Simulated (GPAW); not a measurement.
# Quasiparticle gap of K2Te (Fm-3m) in GPAW

Wanted: ground state, empty states, screening and self-energy for K2Te (Fm-3m).

Calculated with GPAW 26.7.0; LDA and many-body steps on it, plane waves.

The database entry behind the starting cell differs from later determinations by our own check (0.1 to 0.3 % short, probably kX units), so it need not match the best structure at ambient conditions.

### 1. Set-up

The structure is cubic, space group Fm-3m (No. 225). The conventional cell has a = 8.152 Å, b = 8.152 Å, c = 8.152 Å, α = 90.00°, β = 90.00°, γ = 90.00°. K has 4 Te at 3.53 Å nearest. Nearest to Te lie 8 K at 3.53 Å. Farther neighbours and most contacts between anions are not listed.

The cell and positions come from the Crystallography Open Database and are kept as given unless a step says otherwise. Spin-orbit coupling is left out unless a step names it.

### 2. Ground state

This step: GPAW 26.7.0; DFT, LDA, plane waves, PAW.

The ground-state density comes first.

The input, run.py:

```python
import json
import numpy as np
from gpaw.mpi import world
from ase import Atoms
from gpaw import GPAW, PW, FermiDirac

atoms = Atoms(['K', 'K', 'Te'],
    cell=[[0.0000000000, 4.0760000000, 4.0760000000],
      [4.0760000000, 0.0000000000, 4.0760000000],
      [4.0760000000, 4.0760000000, 0.0000000000]],
    scaled_positions=[[0.2500000000, 0.2500000000, 0.2500000000],
      [0.7500000000, 0.7500000000, 0.7500000000],
      [0.0000000000, 0.0000000000, 0.0000000000]],
    pbc=(True, True, True))
calc = GPAW(mode=PW(450),
    xc='LDA',
    kpts={'size': (6, 6, 6), 'gamma': True},
    occupations=FermiDirac(0.001),
    nbands=-7,
    convergence={'density': 1e-6, 'bands': -3},
    maxiter=100,
    txt='gs.txt')
atoms.calc = calc
res = {'energy': atoms.get_potential_energy()}
kpts = calc.get_ibz_k_points()
res['kpts'] = kpts
res['eigenvalues'] = [calc.get_eigenvalues(kpt=k) for k in range(len(kpts))]
res['n_electrons'] = calc.get_number_of_electrons()
calc.write('gs.gpw')

if world.rank == 0:
    with open('result.json', 'w') as f:
        json.dump(res, f, default=lambda x: x.tolist())
```

The run is started by

```bash
$ mpirun -n 4 gpaw python run.py
```

Numbers of over 12 decimals in the logs are rounded to 6 here.

The program printed:

```text
__  _  _
 | _ |_)|_||  |
 |__||  | ||/\| - 26.7.0

Input parameters:
  mode=PW(ecut=450.000000),
  convergence={'density': 1e-06, 'bands': -3},
  kpts=MonkhorstPack(size=(6, 6, 6), gamma=True),
  maxiter=100,
  nbands=-7,
  occupations=Occupations(name='fermi-dirac', width=0.001, fixmagmom=False),
  xc=XC(name='LDA')
  [... matrices ...]
Diagonalizing LCAO Hamiltonian
Converting LCAO to pw mode

                          K

             K

       Te

Atoms  # Å, Bohr magnetons
|   | symbol |        x |        y |        z |    initial magnetic moments |
| 0 |      K | 2.038000 | 2.038000 | 2.038000 | ( 0.0000,  0.0000,  0.0000) |
| 1 |      K | 6.114000 | 6.114000 | 6.114000 | ( 0.0000,  0.0000,  0.0000) |
| 2 |     Te | 0.000000 | 0.000000 | 0.000000 | ( 0.0000,  0.0000,  0.0000) |

Unit cell  # Å
| periodic |        x |        y |        z |  lengths |    angles |
|      yes | 0.000000 | 4.076000 | 4.076000 | 5.764334 | 60.000000 |
|      yes | 4.076000 | 0.000000 | 4.076000 | 5.764334 | 60.000000 |
|      yes | 4.076000 | 4.076000 | 0.000000 | 5.764334 | 60.000000 |

Number of symmetries: 48
Symmetry operations  # r_c * U_cc + t_c -> r_c
|    | kind |            matrix            |
|  0 |  σ   |  1, 0, 0,  1, 0,-1,  1,-1, 0 |
|  1 |  C2  |  1, 0, 0,  1,-1, 0,  1, 0,-1 |
|  2 |  E   |  1, 0, 0,  0, 1, 0,  0, 0, 1 |
|  3 |  σ   |  1, 0, 0,  0, 0, 1,  0, 1, 0 |
|  4 |  C4  |  1, 0,-1,  1, 0, 0,  1,-1, 0 |
|  5 |  S6  |  1, 0,-1,  1,-1, 0,  1, 0, 0 |
|  6 |  σ   |  1, 0,-1,  0, 1,-1,  0, 0,-1 |
|  7 |  C3  |  1, 0,-1,  0, 0,-1,  0, 1,-1 |
|  8 |  S6  |  1,-1, 0,  1, 0, 0,  1, 0,-1 |
|  9 |  C4  |  1,-1, 0,  1, 0,-1,  1, 0, 0 |
| 10 |  C3  |  1,-1, 0,  0,-1, 1,  0,-1, 0 |
| 11 |  σ   |  1,-1, 0,  0,-1, 0,  0,-1, 1 |
| 12 |  σ   |  0, 1, 0,  1, 0, 0,  0, 0, 1 |
| 13 |  C4  |  0, 1, 0,  0, 1,-1, -1, 1, 0 |
| 14 |  C3  |  0, 1, 0,  0, 0, 1,  1, 0, 0 |
| 15 |  S6  |  0, 1, 0, -1, 1, 0,  0, 1,-1 |
| 16 |  C2  |  0, 1,-1,  1, 0,-1,  0, 0,-1 |
| 17 |  σ   |  0, 1,-1,  0, 1, 0, -1, 1, 0 |
| 18 |  S4  |  0, 1,-1,  0, 0,-1,  1, 0,-1 |
| 19 |  C4  |  0, 1,-1, -1, 1, 0,  0, 1, 0 |
| 20 |  C3  |  0, 0, 1,  1, 0, 0,  0, 1, 0 |
| 21 |  σ   |  0, 0, 1,  0, 1, 0,  1, 0, 0 |
| 22 |  S6  |  0, 0, 1,  0,-1, 1, -1, 0, 1 |
| 23 |  C4  |  0, 0, 1, -1, 0, 1,  0,-1, 1 |
| 24 |  S4  |  0, 0,-1,  1, 0,-1,  0, 1,-1 |
| 25 |  C3  |  0, 0,-1,  0, 1,-1,  1, 0,-1 |
| 26 |  C2  |  0, 0,-1,  0,-1, 0, -1, 0, 0 |
| 27 |  S6  |  0, 0,-1, -1, 0, 0,  0,-1, 0 |
| 28 |  S4  |  0,-1, 1,  1,-1, 0,  0,-1, 0 |
| 29 |  C4  |  0,-1, 1,  0, 0, 1, -1, 0, 1 |
| 30 |  C2  |  0,-1, 1,  0,-1, 0,  1,-1, 0 |
| 31 |  σ   |  0,-1, 1, -1, 0, 1,  0, 0, 1 |
| 32 |  C3  |  0,-1, 0,  1,-1, 0,  0,-1, 1 |
| 33 |  S6  |  0,-1, 0,  0, 0,-1, -1, 0, 0 |
| 34 |  S4  |  0,-1, 0,  0,-1, 1,  1,-1, 0 |
| 35 |  C2  |  0,-1, 0, -1, 0, 0,  0, 0,-1 |
| 36 |  C2  | -1, 1, 0,  0, 1, 0,  0, 1,-1 |
| 37 |  S6  | -1, 1, 0,  0, 1,-1,  0, 1, 0 |
| 38 |  S4  | -1, 1, 0, -1, 0, 1, -1, 0, 0 |
| 39 |  C3  | -1, 1, 0, -1, 0, 0, -1, 0, 1 |
| 40 |  S6  | -1, 0, 1,  0, 0, 1,  0,-1, 1 |
| 41 |  C2  | -1, 0, 1,  0,-1, 1,  0, 0, 1 |
| 42 |  C3  | -1, 0, 1, -1, 1, 0, -1, 0, 0 |
| 43 |  S4  | -1, 0, 1, -1, 0, 0, -1, 1, 0 |
| 44 |  C2  | -1, 0, 0,  0, 0,-1,  0,-1, 0 |
| 45 |  i   | -1, 0, 0,  0,-1, 0,  0, 0,-1 |
| 46 |  σ   | -1, 0, 0, -1, 1, 0, -1, 0, 1 |
| 47 |  C2  | -1, 0, 0, -1, 0, 1, -1, 1, 0 |

BZ-sampling:
  Number of BZ points: 216
  Number of IBZ points: 16

  Monkhorst-Pack size: [6, 6, 6]
  Monkhorst-Pack shift: [0.083333, 0.083333, 0.083333]

K-points  # in reciprocal-cell coordinates
|     |                                coordinates |     weight |
|   0 | (  0.00000000,   0.00000000,   0.00000000) | 0.00462963 |
|   1 | (  0.16666667,   0.16666667,   0.00000000) | 0.02777778 |
|   2 | (  0.16666667,   0.16666667,   0.16666667) | 0.03703704 |
|   3 | (  0.33333333,   0.16666667,   0.16666667) | 0.05555556 |
|   4 | (  0.33333333,   0.33333333,  -0.33333333) | 0.05555556 |
|   5 | (  0.33333333,   0.33333333,   0.00000000) | 0.02777778 |
|   6 | (  0.33333333,   0.33333333,   0.16666667) | 0.11111111 |
|   7 | (  0.33333333,   0.33333333,   0.33333333) | 0.03703704 |
|   8 | (  0.50000000,   0.33333333,  -0.33333333) | 0.11111111 |
|   9 | (  0.50000000,   0.33333333,  -0.16666667) | 0.05555556 |
| ... |                                            |            |
|  15 | (  0.50000000,   0.50000000,   0.50000000) | 0.01851852 |

Plane wave coefficients: 2954
Cutoff: 450.000000 eV

Spin-components: 1 (collinear spins)
Bands:           19
Projectors:      15
Spin-degeneracy: 2
Datatype:        complex128

  Storage: CPU
  Wave functions: 14_061_824 bytes (3_515_456 per core)
  Projectors: 16_282_112 bytes (4_070_528 per core)
  [... matrices ...]
Parallelization:
  kpt:    4
  domain: 1
  band:   1

Density:
  Valence electrons: 24.0
  Components: 1
  Grid points: [30 30 30]
  Charge: 0.0  # |e|

Potential:
  Grid points: [30 30 30]

species:
  K:
    name:    Potassium
    Z:       19.0
    valence: 9
    core:    10
    charge:  0.0  # [|e|]
    compensation charges:
      type: gauss
      rc: 0.35  # [Å]
      lmax: 2
    cutoffs:
      filter: 1.91  # [Å]
      core: 1.27  # [Å]
    projectors
    | kind |    occ | energy [eV] | rcut [Å] |
    |   3s |  2.000 |     -35.177 |    1.122 |
    |   4s |  1.000 |      -2.428 |    1.122 |
    |   3p |  6.000 |     -18.839 |    1.106 |
    |    p |        |       8.373 |    1.106 |
    |    d |        |       0.000 |    0.937 |

    Using partial waves for K as LCAO basis

  Te:
    name:    Tellurium
    Z:       52.0
    valence: 6
    core:    46
    charge:  0.0  # [|e|]
    compensation charges:
      type: gauss
      rc: 0.36  # [Å]
      lmax: 2
    cutoffs:
      filter: 2.09  # [Å]
      core: 3.17  # [Å]
    projectors
    | kind |    occ | energy [eV] | rcut [Å] |
    |   5s |  2.000 |     -15.337 |    1.180 |
    |   5p |  4.000 |      -6.113 |    1.196 |
    |    s |        |      11.875 |    1.180 |
    |    p |        |      21.098 |    1.196 |
    |    d |        |       0.000 |    1.238 |

    Using partial waves for Te as LCAO basis

Reference energy: -217318.836114  # eV

eigensolver:
  PPCG
  Converge bands: -3
  niter=2

density mixing:
  MSR1-Mixer
  Pratt-step length: 0.05
  Maximum mixing coefficient: 0.75
  Old densities: 10
  SVD Regularization: 0.005
  Good broyden scale: 1.0
  Trust region scale: 1.0
  Backstep threshold: 4.0
  History deletion threshold: 6.0
  Fourier metric: weight=20.0, sigma=0.015

occupation numbers:
  Fermi-Dirac:
    width: 0.0010  # eV

poisson solver:
  ecut: 3600.000000  # eV

xc functional:
  name: None

Initialization done in: 0.845 s

convergence criteria:
- Maximum integral of absolute [dens]ity change: 1e-06 electrons / valence electron
- Maximum [total energy] change in last 3 cyles: 0.0005 eV / valence electron
- Maximum integral of absolute [eigenst]ate change: 4e-08 eV^2 / valence electron
maximum number of iterations: 100

SCF iterations
|iter     |     time |      energy | eigst |  dens |
|iter:   1|  |  -10.296633 | +1.85 |       |
|iter:   2|  |  -10.181374 | +0.34 | -1.14 |
|iter:   3|  |   -9.669208 | -0.17 | -1.17 |
|iter:   4|  |   -9.655294 | -0.44 | -1.62 |
|iter:   5|  |   -9.654160 | -1.07 | -2.00 |
|iter:   6|  |   -9.654185c| -1.78 | -2.61 |
|iter:   7|  |   -9.654188c| -1.94 | -3.49 |
|iter:   8|  |   -9.654188c| -2.21 | -3.95 |
|iter:   9|  |   -9.654188c| -2.83 | -4.80 |
|iter:  10|  |   -9.654188c| -3.32 | -5.54 |
|iter:  11|  |   -9.654188c| -3.95 | -6.26c|
|iter:  12|  |   -9.654188c| -4.33 | -6.90c|
|iter:  13|  |   -9.654188c| -4.87 | -7.36c|
|iter:  14|  |   -9.654188c| -5.09 | -8.33c|
|iter:  15|  |   -9.654188c| -5.50 | -8.78c|
|iter:  16|  |   -9.654188c| -5.86 | -9.01c|
|iter:  17|  |   -9.654188c| -6.32 | -9.78c|
|iter:  18|  |   -9.654188c| -6.99 |-10.44c|
|iter:  19|  |   -9.654188c| -7.39 |-10.62c|
|iter:  20|  |   -9.654188c| -7.81c|-11.10c|

Converged in 20 steps
SCF loop duration: 7.365 s (0.368 s/step)
Energy contributions relative to reference atoms: (reference = -217318.836114)
  [... matrices ...]
Energy contributions:
  Kinetic:           1.706903
  Coulomb:          -0.405391
  Zero:             -1.121387
  External:          0.000000
  Xc:               -9.834312
  Entropy:          -0.000000
  Spinorbit:         0.000000
  ----------------------------
  Free energy:      -9.654188
  Extrapolated:     -9.654188

dipole moment: (-34.911808, -34.911808, -34.911808)  # |e|*Ang

Fermi level: 1.359
Eigenvalues  # (at kpt = [0.000, 0.000, 0.000])
| band index |      eig [eV] | occ [0-2] |
|          0 |       -28.464 |     2.000 |
|        ... |               |           |
|          4 |       -12.244 |     2.000 |
|          5 |       -12.130 |     2.000 |
|          6 |       -12.130 |     2.000 |
|          7 |       -12.130 |     2.000 |
|          8 |        -7.892 |     2.000 |
|          9 |         0.662 |     2.000 |
|         10 |         0.662 |     2.000 |
|         11 |         0.662 |     2.000 |
|         12 |         2.689 |     0.000 |
|         13 |         5.572 |     0.000 |
|         14 |         5.572 |     0.000 |
|         15 |         7.101 |     0.000 |
|         16 |         7.101 |     0.000 |
|         17 |         7.101 |     0.000 |
|         18 |         7.564 |     0.000 |

Gap: 1.971 eV
Transition (v -> c):
  (s=0, k=15, n=11, [0.50, 0.50, 0.50]) -> (s=0, k=0, n=12, [0.00, 0.00, 0.00])
Direct/indirect transitions are different
Direct gap: 2.027 eV
Transition at: (s=0, k=0, n=11, [0.00, 0.00, 0.00])
# Writing to gs.gpw (mode='')
  [... matrices ...]
```

It took 9.7 s on 4 MPI ranks of Arm Neoverse V2, shared host; peak memory 0.71 GiB.

This step gave:

- total energy: -9.654 eV
- gap: 1.971 eV
- k of the valence top: 0.5, 0.5, 0.5
- k of the conduction bottom: 0, 0, 0
- least direct gap: 2.027 eV

The gap is indirect, with the least direct gap 0.06 eV higher.

### 3. Empty states on the mesh, 2×2×2 mesh, 171 bands

The sums over transitions need many empty states on a uniform mesh; this step solves for them.

The input, run.py:

```python
import json
import numpy as np
from gpaw.mpi import world
from gpaw import GPAW

calc = GPAW('gs.gpw').fixed_density(kpts={'size': (2, 2, 2), 'gamma': True},
    nbands=199,
    convergence={'bands': 171},
    txt='nscf.txt')
calc.write('full.gpw', mode='all')
res = {}
kpts = calc.get_ibz_k_points()
res['kpts'] = kpts
res['eigenvalues'] = [calc.get_eigenvalues(kpt=k) for k in range(len(kpts))]
res['n_electrons'] = calc.get_number_of_electrons()

if world.rank == 0:
    with open('result.json', 'w') as f:
        json.dump(res, f, default=lambda x: x.tolist())
```

The run is started by

```bash
$ mpirun -n 4 gpaw python run.py
```

The program printed:

```text
Diagonalizing LCAO Hamiltonian
Converting LCAO to pw mode
convergence criteria:
- Maximum integral of absolute [eigenst]ate change: 4e-08 eV^2 / valence electron
maximum number of iterations: 100

SCF iterations
|iter     |     time |      energy | eigst |  dens |
|iter:   1|  |             | +4.30 |       |
|iter:   2|  |             | +3.10 |       |
|iter:   3|  |             | +1.98 |       |
[...]
|iter:  13|  |             | -6.79 |       |
|iter:  14|  |             | -7.04 |       |
|iter:  15|  |             | -7.64c|       |
SCF steps: 15
  __  _  _
 | _ |_)|_||  |
 |__||  | ||/\| - 26.7.0

Input parameters:
  mode=PW(ecut=450.000000),
  convergence={'bands': 171},
  gpts=array([30, 30, 30]),
  kpts=MonkhorstPack(size=(2, 2, 2), gamma=True),
  maxiter=100,
  nbands=199,
  occupations=Occupations(name='fermi-dirac', width=0.001, fixmagmom=False),
  parallel={},
  xc=XC(name='LDA')
# Writing to full.gpw (mode='all')
  [... matrices ...]

timing:  # [seconds]
  Total: 0.043  # ━━━━━━━━━━━━━━━━━━━━━━━━━━━━━━━━━━━━━━━━━━━━━━━━━━━━━━━━━━━
```

Run time: 18 s. Hardware: 4 MPI ranks; peak memory 0.7 GiB; 70 s of CPU time.

Numbers from this step:

- gap: 1.971 eV
- k of the valence top: 0.5, 0.5, 0.5
- k of the conduction bottom: 0, 0, 0
- least direct gap: 2.027 eV
- k points computed: 3
- lowest point of the top converged band, above the valence top: 58.9267 eV

On this mesh the gap is 1.971 eV.

### 4. Screening and self-energy, 2×2×2 mesh, 161 bands, screening to 65 eV

G0W0 replaces the xc potential by the self-energy, built once from these orbitals. Only a window of levels is corrected, while the sums run over the empty bands that the input names.

This step: G0W0 on LDA, plane waves, PAW.

The input, run.py:

```python
import json
import numpy as np
from gpaw.mpi import world
from gpaw.response.g0w0 import G0W0

gw = G0W0('full.gpw',
    filename='gw',
    kpts=[0, 2],
    bands=(10, 14),
    ecut=65,
    nbands=161,
    integrate_gamma='WS',
    ppa=True)
gw.calculate()
res = {mode: {k: v for k, v in r.items() if k != 'sigma_eskwn'}
       for mode, r in gw.all_results.items()}

if world.rank == 0:
    with open('result.json', 'w') as f:
        json.dump(res, f, default=lambda x: x.tolist())
```

The run is started by

```bash
$ mpirun -n 4 gpaw python run.py
```

The program printed:

```text
Using integrator: PointIntegrator
FrequencyGridDescriptor(from 0.000+0.000j to 0.000+27.211j eV, 2 points)
Nonperiodic BCs:  [False False False]
Using integrator: PointIntegrator
FrequencyGridDescriptor(from 0.000+0.000j to 0.000+27.211j eV, 2 points)
Nonperiodic BCs:  [False False False]
  ___  _ _ _
 |   || | | |
 | | || | | |
 |__ ||_____|
 |___|

BZ k-points: Symmetries present (total): 48

  [... matrices ...]
8 k-points: 2 x 2 x 2 Monkhorst-Pack grid + [1/4,1/4,1/4]
3 k-points in the irreducible part of the Brillouin zone
       k-points in crystal coordinates                weights
   0:     0.00000000    0.00000000    0.00000000          1/8
   1:     0.50000000    0.50000000    0.00000000          3/8
   2:     0.50000000    0.50000000    0.50000000          4/8

Distributing spins, k-points and bands (1 x 2 x 4) over 4 processes
Number of blocks: 1

Quasi particle states:
k-points (IBZ indices): [0, 2]
Band range: (10, 14)
  [... matrices ...]
Computational parameters:
Plane wave cut-off: 65 eV
Number of bands: 161
Coulomb cutoff: None
Broadening: 0.1 eV

fxc modes: GW
Kernel: RPA
Using Godby-Needs plasmon-pole approximation:
  Fitting energy: i*E0, E0 = 1.000 Hartree
Summing all q:

Calculating screened Coulomb potential
No Coulomb truncation
FrequencyGridDescriptor(from 0.000+0.000j to 0.000+27.211j eV, 2 points)
Removing empty qpoint cache files...

Calculating chi0 body with:
    Ground state adapter containing:
    Number of spins: 1
    Number of kpoints: 8
    Number of irreducible kpoints: 3
    Number of completely occupied states: 12
    Number of partially occupied states: 12
    Occupied states memory: 4.94384765625 M / cpu

    Linear response parametrization:
    q_c: [0.0, 0.0, 0.0]
    Number of frequency points: 2
    Planewave cutoff: 65.0
    Number of bands: 161
    Number of planewaves: 169
    Broadening (eta): 1e-06
    comm.size: 4
    kncomm.size: 4
    blockcomm.size: 1

    Memory estimate of potentially large arrays:
        chi0_wGG: 0.871613 M / cpu
Integrating chi0 body.

Symmetries of q_c:
    Direct symmetries (Uq -> q): 48
    Indirect symmetries (TUq -> q): 0
In total 48 allowed symmetries.

  [... matrices ...]
3 groups of equivalent kpoints. 62.5% reduction.

Integral kind: response function
Integrating chi0 head and wings.

Symmetries of q_c:
    Direct symmetries (Uq -> q): 48
    Indirect symmetries (TUq -> q): 0
In total 48 allowed symmetries.

  [... matrices ...]
3 groups of equivalent kpoints. 62.5% reduction.

Integral kind: response function wings

Calculating chi0 body with:
    Ground state adapter containing:
    Number of spins: 1
    Number of kpoints: 8
    Number of irreducible kpoints: 3
    Number of completely occupied states: 12
    Number of partially occupied states: 12
    Occupied states memory: 4.94384765625 M / cpu

    Linear response parametrization:
[... the further q-points ...]

Results:
f:      Occupation numbers
eps:     KS-eigenvalues [eV]
vxc:     KS vxc [eV]
exx:     Exact exchange [eV]
sigma:   Self-energies [eV]
dsigma:  Self-energy derivatives
Z:       Renormalization factors
qp:      QP-energies [eV]

k-point 0 (0): (0.000, 0.000, 0.000)                GW
band       f     eps     vxc     exx   sigma  dsigma       Z      qp
                                                                   GW
  10   1.000   0.662 -12.171 -14.545   1.350  -0.254   0.797  -0.155
  11   1.000   0.662 -12.171 -14.545   1.350  -0.254   0.797  -0.154
  12   0.000   2.689  -7.477  -3.744  -2.963  -0.203   0.831   3.329
  13   0.000   5.572  -8.779  -3.869  -3.377  -0.219   0.821   6.830

k-point 1 (2): (0.500, 0.500, 0.500)                GW
band       f     eps     vxc     exx   sigma  dsigma       Z      qp
                                                                   GW
  10   1.000   0.718 -12.409 -14.799   1.365  -0.255   0.797  -0.098
  11   1.000   0.718 -12.409 -14.799   1.365  -0.255   0.797  -0.098
  12   0.000   4.508  -8.165  -4.002  -3.220  -0.208   0.828   5.289
  13   0.000   5.212  -7.685  -3.693  -3.143  -0.214   0.823   5.912
```

Run time: 9.9 s. Hardware: 4 MPI ranks; peak memory 1.3 GiB; 39 s of CPU time.

Numbers from this step:

- G0W0 gap on the points computed: 3.427 eV
- least direct G0W0 gap on the computed points: 3.484 eV
- Z at the valence top: 0.7969
- Z at the conduction bottom: 0.8313
- starting gap on the mesh: 1.971 eV
- k of the valence top: 0.5, 0.5, 0.5
- k of the conduction bottom: 0, 0, 0

The gap on the mesh goes from 1.97 eV to 3.43 eV, a correction of +1.46 eV.

Limits: finite bands, cutoff and mesh; no spin-orbit coupling; coarse k mesh. v1 is the top filled band, c1 the lowest empty one. Levels before and after the correction, in eV, zero at the valence-band top of each column:

```csv
,conduction bottom,valence top
Kohn-Sham,1.97,0.00
G0W0,3.43,0.00
```

```csv
,level,energy (eV)
Kohn-Sham,Γ v2-v1,-0.057
Kohn-Sham,Γ c1,1.971
Kohn-Sham,Γ c2,4.854
Kohn-Sham,(0.5 0.5 0.5) v2-v1,0.000
Kohn-Sham,(0.5 0.5 0.5) c1,3.790
Kohn-Sham,(0.5 0.5 0.5) c2,4.494
G0W0,Γ v2-v1,-0.056
G0W0,Γ c1,3.427
G0W0,Γ c2,6.928
G0W0,(0.5 0.5 0.5) v2-v1,0.000
G0W0,(0.5 0.5 0.5) c1,5.387
G0W0,(0.5 0.5 0.5) c2,6.010
```

### 5. Where the time went

Times are wall times on 4 MPI ranks of Arm Neoverse V2, shared host, good to a factor of about two.

```csv
step,time,share,memory (GiB)
ground state,9.7 s,26 %,0.71
empty states on the mesh,18 s,47 %,0.7
screening and self-energy,9.9 s,27 %,1.3
```

### 6. Summary of results

- LDA gap: 1.97 eV, indirect
- G0W0 gap on the mesh: 3.43 eV
- GW settings: 2×2×2 mesh, 161 bands, screening to 65 eV, Godby-Needs plasmon pole
- known limits: not at the basis limit; no spin-orbit coupling; coarse k mesh

In words: G0W0 moves the gap on the mesh from 1.97 eV to 3.43 eV (+1.46 eV), with Z of 0.80 and 0.83 at the edges. Only 2 of the mesh's irreducible points were corrected, so a valley elsewhere could overtake. The dearest step here is «empty states on the mesh». Bands and cutoff are finite, so the gap is not at the basis limit. The miss can reach some tenths of an eV and take either sign; the mesh is an error of its own. These stock PAW sets were not made for GW; the filled d or f shell of Te lies in the frozen core, which bears on start and correction. In the G0W0 run levels were corrected at 2 k points alone, so a gap called «on the mesh» is the least over those, and an edge elsewhere would be missed. The 2×2×2 mesh is coarse for this cell, which bears on the long-range parts of exchange and screening. The many-body steps are scalar-relativistic: spin-orbit coupling is not in them.

[Paths, hosts, dates, memory and timing lines, banners, echoed tables and standing remarks are left out of the program output.]

[Logs are printed without paths, hosts, clocks, repeated set-up lines and the standing remarks that a program may print on its own settings, such as how far it seeks lower states.]

[Runs of the session that timed out or met a known fault of the program may be left out.]

[Hosts, paths, dates, database ids (printed as entryN), source tags and the programs' standing remarks are cut or masked in the printed files.]
